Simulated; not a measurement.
# Fluorite-type ScH2, an end member of the NbH2–ScH2 series (96 atoms): geometry optimisation, part 2 of 2

Wanted: the relaxed structure of fluorite-type ScH2, an end member of the NbH2–ScH2 series (96 atoms) and its electronic structure.

Kohn-Sham DFT, LDA, PAW (set soft_2), plane waves.

So far. Step 2 (Relaxation): The relaxation changed the energy by -3.27 meV/atom, and atoms moved by 0.033 Å r.m.s., 0.067 Å at most.

## 4. Single point at the relaxed geometry

The electronic structure is read at the final geometry, in a run of its own.

File input.yaml:

```yaml
crystal:
  lattice:
    - [9.5664, 0.0, 0.0]
    - [0.0, 9.5664, 0.0]
    - [0.0, 0.0, 9.5664]
  atoms:
    - { symbol: Sc, position: [0.99975, 0.0002, 9.0e-05] }
    - { symbol: H, position: [0.12465, 0.12522, 0.12523] }
    - { symbol: H, position: [0.37491, 0.37524, 0.37521] }
    - { symbol: Sc, position: [0.9998, 0.25023, 0.25012] }
    [... 86 atom lines left out ...]
    - { symbol: Sc, position: [0.74973, 0.50027, 0.75017] }
    - { symbol: H, position: [0.87475, 0.62523, 0.87519] }
    - { symbol: H, position: [0.62475, 0.87523, 0.62503] }
    - { symbol: Sc, position: [0.74981, 0.75026, 0.50016] }
    - { symbol: H, position: [0.87479, 0.87521, 0.62518] }
    - { symbol: H, position: [0.62477, 0.62524, 0.87499] }
kpoints:
  mp_grid: { grid: [2, 2, 2] }
hamiltonian:
  xc: lda
scf:
  occupations: { method: gaussian, width: 0.05 }
output:
  forces: true
  stress: true
  populations: true
  dos:
    method: { smearing: { sigma: 0.08 } }
    de: 0.1
    projected: { site_lists: { H: [H], Sc: [Sc] } }
  eigenvalues: true
  write_density: true
  write_potential: true
  volumetric_format: npy
```

The run is started by

```bash
dft run input.yaml --threads 4 --pin off --max-ram 8192MiB --backend cpu --events-out ev --progress --plain --runs-dir out
```

What it wrote:

```text
[...]
Crystal: 96 atoms, lattice volume = 875.479 Å³
Basis set: ecut = 420 eV, 17071 PW (Γ)
Bands: 304, of which v1, the nominal top of the filled ones, is band 208 counted from 1 (207 counted from 0)
Symmetry: 1 space group operations
[...]
k-points: 8
[...]
SCF iter   1: F=—  HF=-67922.828172 eV  |F-HF|=—  |Δ(HF+E_count)|=         —  Δρ=1.17e-2  dr2=8.31e-1  ethr=1.77e-3  ⟨swp⟩=5.0  Hψ=8980  notcnv=0  defer=77
[...]
SCF iter   6: F=-67922.523852 eV  HF=-67922.523852 eV  |F-HF|=7.57e-9  |Δ(HF+E_count)|=   1.45e-7  Δρ=1.87e-6  dr2=3.33e-8  ethr=2.40e-11  ⟨swp⟩=12.2  Hψ=14716  notcnv=0
SCF 1 converged in 6 iterations: F = -67922.523852 eV  dr2 = 3.33e-8
[...]
SCF converged after 6 iterations
Free energy (F): -67922.523852 eV
[...]
Internal energy: -67922.456449 eV  (E = F + TS)
E sigma→0 (E₀):  -67922.490150 eV
Entropy (-TS):   -0.067403 eV (-0.702 meV/atom)
Fermi energy:    8.771449 eV
[...]
--- Forces (eV/Å), atoms counted from 1 ---
  atom   1  Sc    -0.00183708    -0.00482550     0.00852639
  atom   2  H      0.00396970    -0.00147513    -0.00314467
  atom   3  H     -0.00362468    -0.00186060    -0.00352532
  atom   4  Sc    -0.00334161     0.00174563     0.00485585
  atom   5  H     -0.00130401    -0.00613617     0.00201163
  atom   6  H      0.00081235    -0.00044366    -0.00015020
  atom   7  Sc     0.00594669     0.00466681    -0.00363603
  atom   8  H     -0.00325352    -0.00106676    -0.00026146
  atom   9  H      0.00139702     0.00044302     0.00081438
  atom  10  Sc    -0.00108191     0.00125406    -0.00129200
  atom  11  H     -0.00088379     0.00519837     0.00044329
  atom  12  H     -0.00189420    -0.00160143    -0.00432553
  atom  13  Sc     0.00263593     0.00111534    -0.00260432
  atom  14  H      0.00062784    -0.00167638     0.00301680
[...]
atom  95  H     -0.00084009    -0.00020001     0.00038873
  atom  96  H     -0.00112533     0.00001813     0.00520416
  max |Σ_I F_I| component: 2.75e-6 eV/Å
--- Stress (GPa, compression-positive) ---
       -6.297985       0.000579       0.003674
        0.000579      -6.297979      -0.006363
        0.003674      -0.006363      -6.297977
  P = ⅓ Tr σ = -6.2980 GPa (-62.980 kbar)
--- Band table (eV; the first three rows and the last of 8) ---
[...]
--- Löwdin populations: 96 sites ---
  site symbol       q [e]
     0     Sc     10.4586
     1      H      1.2395
     2      H      1.2395
[...]
95      H      1.2394
  spilling = 0.004816 (of n_electrons = 416.000000)
```

Run time: 40 s. Hardware: 4 threads of Intel Xeon 6975P-C (Granite Rapids), shared host; peak memory 5.6 GiB; 2.4 min of CPU time.

Numbers from this run:

```yaml
free_energy: -67922.5239 eV
free_energy_per_atom: -707.5263 eV/atom
scf_cycles: 6
pressure: -6.298 GPa
r_m_s_force_component: 0.00297 eV/Å
longest_force: 0.01343 eV/Å
fermi_energy: 8.771 eV
levels_partly_filled_by_over_2_per_cent: 24
spilling_of_the_projection: 0.004816
```

Löwdin charges by element (they lack the spilled electrons, 0.021 e an atom on average):

```tsv
element	coordination	atoms	mean charge (e)	spread	least	most
H	all	64	-0.239	0	-0.240	-0.239
Sc	all	32	0.542	1.0e-4	0.541	0.542
```

States in the cell by windows of 1 eV, zero at the Fermi level; the larger projections on atomic orbitals stand beside the total:

```tsv
from (eV)	to (eV)	total	Sc d	H s	Sc s
-18	-9	0.0	0.0	0.0	0.0
-9	-8	1.8	0.0	0.8	1.0
-8	-7	6.1	0.1	3.0	2.9
-7	-6	12.8	1.0	7.1	4.3
-6	-5	29.6	7.0	17.5	4.3
-5	-4	50.2	16.5	31.9	0.5
-4	-3	20.7	8.3	11.9	0.1
-3	-2	5.0	2.3	2.6	0.0
-2	-1	6.9	5.5	0.8	0.4
-1	0	26.6	24.3	0.6	0.4
0	1	23.6	21.9	0.3	0.3
1	2	46.9	45.7	0.1	0.2
```

The curve was stored every 0.10 eV, coarse against its broadening of 0.08 eV, so these counts are rough.

The stored curve holds about 160 of the 416 electrons; the rest, give or take the few that broadening carries across the Fermi level, lie in deeper levels below its range.

The levels nearest the highest filled one (over half full), pooled over k-points and spins:

```tsv
level less the highest filled one (eV)	occupation
-7.0e-4	1.49
-6.0e-4	1.49
-4.0e-4	1.49
-4.0e-4	1.49
-1.0e-4	1.48
0	1.48
0.331	0
0.331	0
0.331	0
0.331	0
0.331	0
0.331	0
```

Valence density in the ac plane at fractional y = 0.125, with atoms of H within 0.2 Å of it. It is the smooth field of the valence electrons, not physical close to the nuclei.

Ten even steps from '0' (0.1 e/Å³) to '9' (1.4 e/Å³), each cell a mean:
```
000000000000000000000000000
001220000221000022100012210
004951001594100279200029720
002631001363000145200025410
000100000010000011000001100
000000000000000000000000000
000000000000000000000000000
001220000221000022100012210
004951001594100279200029720
002641001363000145200025410
000100000010000011000001100
000000000000000000000000000
000000000000000000000000000
001220000221000022100012210
004951001594100279200029720
002641001363000145200025410
000100000010000011000001100
000000000000000000000000000
000000000000000000000000000
001220000221000022100012210
004951001594100279200029720
002631001363000145200025410
000100000010000011000001100
000000000000000000000000000
```
Columns run along a (9.6 Å), rows up along c (9.6 Å). Atoms in or near the plane, at fractional coordinates: H at (0.12, 0.13), H at (0.37, 0.13), H at (0.37, 0.38), H at (0.12, 0.38), H at (0.12, 0.63), H at (0.37, 0.63), H at (0.37, 0.88), H at (0.12, 0.88), H at (0.62, 0.13), H at (0.87, 0.13), H at (0.87, 0.38), H at (0.62, 0.38), H at (0.62, 0.63), H at (0.87, 0.63) and more.

Electrostatic potential energy in the ac plane at fractional y = 0.125, with atoms of H within 0.2 Å of it. With pseudopotentials it is smooth inside the atoms' cores, unlike the true potential.

Values in eV, 13 rows by 16 columns, each cell a mean:
```
  7   8   7   8   7   8   7   8   7   8   7   8   8   8   7   8
  9  -4 -16   9   9  -4 -16   9   9  -4 -16   9   9  -4 -16   9
  7   8   8   8   7   8   8   8   7   8   8   8   7   8   8   8
  7   9   9   7   7   9   9   7   7   9   9   7   7   9   9   7
  9  -3 -13   9   9  -3 -13   9   9  -3 -13   9   9  -3 -13   9
  8   6   3   8   8   6   3   8   8   6   3   8   8   6   3   8
  6   9   9   7   6   9   9   7   6   9   9   7   6   9   9   7
  9   1  -6   9   9   1  -6   9   9   1  -6   9   9   1  -6   9
  9   2  -5   9   9   2  -5   9   9   2  -5   9   9   2  -5   9
  6   9   9   7   6   9   9   7   6   9   9   7   6   9   9   7
  8   5   2   8   8   5   2   8   8   5   2   8   8   5   2   8
  9  -2 -12   9   9  -2 -12   9   9  -2 -13   9   9  -2 -12   9
  7   9   9   7   7   9   9   7   7   9   9   7   7   9   9   7
```
Columns run along a (9.6 Å; values clipped at the 3rd and 97th percentile), rows up along c (9.6 Å). Atoms in or near the plane, at fractional coordinates: H at (0.12, 0.13), H at (0.37, 0.13), H at (0.37, 0.38), H at (0.12, 0.38), H at (0.12, 0.63), H at (0.37, 0.63), H at (0.37, 0.88), H at (0.12, 0.88), H at (0.62, 0.13), H at (0.87, 0.13), H at (0.87, 0.38), H at (0.62, 0.38), H at (0.62, 0.63), H at (0.87, 0.63) and more.

Mean Löwdin charges: H -0.24, Sc +0.54 e (they miss 0.48 % of the electrons, so they add up to more than the cell's charge). Within 0.4 eV of the Fermi level the largest share is Sc d (97 % of the projected weight).

The surroundings of H65, picked at random, nearest first, numbered as they follow in the input and with coordinates relative to it.

```tsv
atom	x	y	z	distance (Å)	bonds	Löwdin charge (e)
H65	0.00	0.00	0.00	0.00	4	-0.24
Sc91	1.20	1.20	-1.19	2.07	8	0.54
Sc58	1.20	-1.20	1.20	2.07	8	0.54
Sc64	-1.20	-1.20	-1.20	2.07	8	0.54
Sc73	-1.20	1.20	1.20	2.07	8	0.54
H57	0.00	0.00	2.39	2.39	4	-0.24
H72	0.00	-2.39	0.00	2.39	4	-0.24
H15	-2.39	0.00	0.00	2.39	4	-0.24
H69	0.00	0.00	-2.39	2.39	4	-0.24
H96	0.00	2.39	0.00	2.39	4	-0.24
H63	2.39	0.00	0.00	2.39	4	-0.24
H71	2.39	0.00	-2.39	3.38	4	-0.24
H50	0.00	-2.39	2.39	3.38	4	-0.24
```

The column of bonds counts only the pairs H-Sc within 2.48 Å; other neighbours, such as metal atoms beside each other in a compound, aren't counted, and periodic images can show an atom twice.

## 5. Outcome

- energy change in the relaxation: -3.273 meV/atom
- r.m.s. displacement: 0.033 Å
- largest displacement: 0.067 Å
- free energy per atom: -707.5263 eV/atom
- density: 2.851 g/cm³
- pressure: -6.298 GPa
- r.m.s. force component: 0.00297 eV/Å
- wall time of the 2 DFT runs: 1.9 min

Relaxation lowers the energy by 3.27 meV/atom and moves atoms by 0.033 Å r.m.s. By the final cutoffs no bond was broken or made. The r.m.s. move is of the size of the random displacements put into the start (0.035 Å r.m.s. in three dimensions). From the first step to the last the energy fell by 0.314 eV, and the largest move was 0.07 Å (H44). Counting bonds as in the table, all H atoms have 4 and all Sc atoms have 8 bonded neighbours. Levels near the Fermi energy are neither full nor empty under the smearing, so no gap is quoted.

**Limits.** The pressure of -6.3 GPa shows the cell to be stretched for this functional.

[Logs are printed without paths, hosts, clocks, repeated set-up lines and the standing remarks that a program may print on its own settings, such as how far it seeks lower states.]

[Hosts, paths, dates, database ids (printed as entryN), source tags and the programs' standing remarks are cut or masked in the printed files.]
